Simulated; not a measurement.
Rows from a G0W0 calculation on Ga2Se3 (Cc) (G0W0 on LDA, plane waves, PAW; 4×4×4 mesh, 732 empty bands, screening to 120 eV, hard PAW files), in eV. Spin-orbit coupling is left out.

```csv
row,k,band,start,Σx,Σc at the solution,Vxc
A,Γ,v3,7.241,-18.328,1.526,-16.361
B,Γ,v1,7.750,-17.862,1.659,-15.732
C,Γ,v2,7.563,-18.010,1.636,-15.915
D,Γ,c2,9.354,-9.960,-3.678,-14.240
E,Γ,c1,8.741,-10.819,-3.434,-14.869
F,Γ,c3,10.151,-8.509,-4.021,-13.057
```

Give the quasiparticle energies and the shift of each level.

The quasiparticle equation reads E = start + Σx + Σc(E) − Vxc.

```csv
row,E (eV),shift (eV)
A,6.800,−0.441
B,7.279,−0.471
C,7.104,−0.460
D,9.956,+0.602
E,9.356,+0.616
F,10.679,+0.527
```

The gap over the computed points goes from 0.99 eV to 2.08 eV.

Limits: not at the basis limit; no spin-orbit coupling.

Measured cost: 4.1 min on 1 × NVIDIA GB200 (shared by up to 2 runs) with 16 threads of Arm Neoverse V2, shared host (G0W0, LDA, Ga2Se3, 10 atoms, k-mesh 4×4×4, cutoff 1020 eV, 732 empty bands, screening cutoff 120 eV, contour deformation).

[Paths, hosts, dates, memory and timing lines, banners, echoed tables and standing remarks are left out of the program output.]

[Logs are printed without paths, hosts, clocks, repeated set-up lines and the standing remarks that a program may print on its own settings, such as how far it seeks lower states.]

[Runs of the session that timed out or met a known fault of the program may be left out.]

[Cells called generated may have been cut or substituted from an entry of the Crystallography Open Database or the Materials Project.]

[Hosts, paths, dates, database ids (printed as entryN), source tags and the programs' standing remarks are cut or masked in the printed files.]
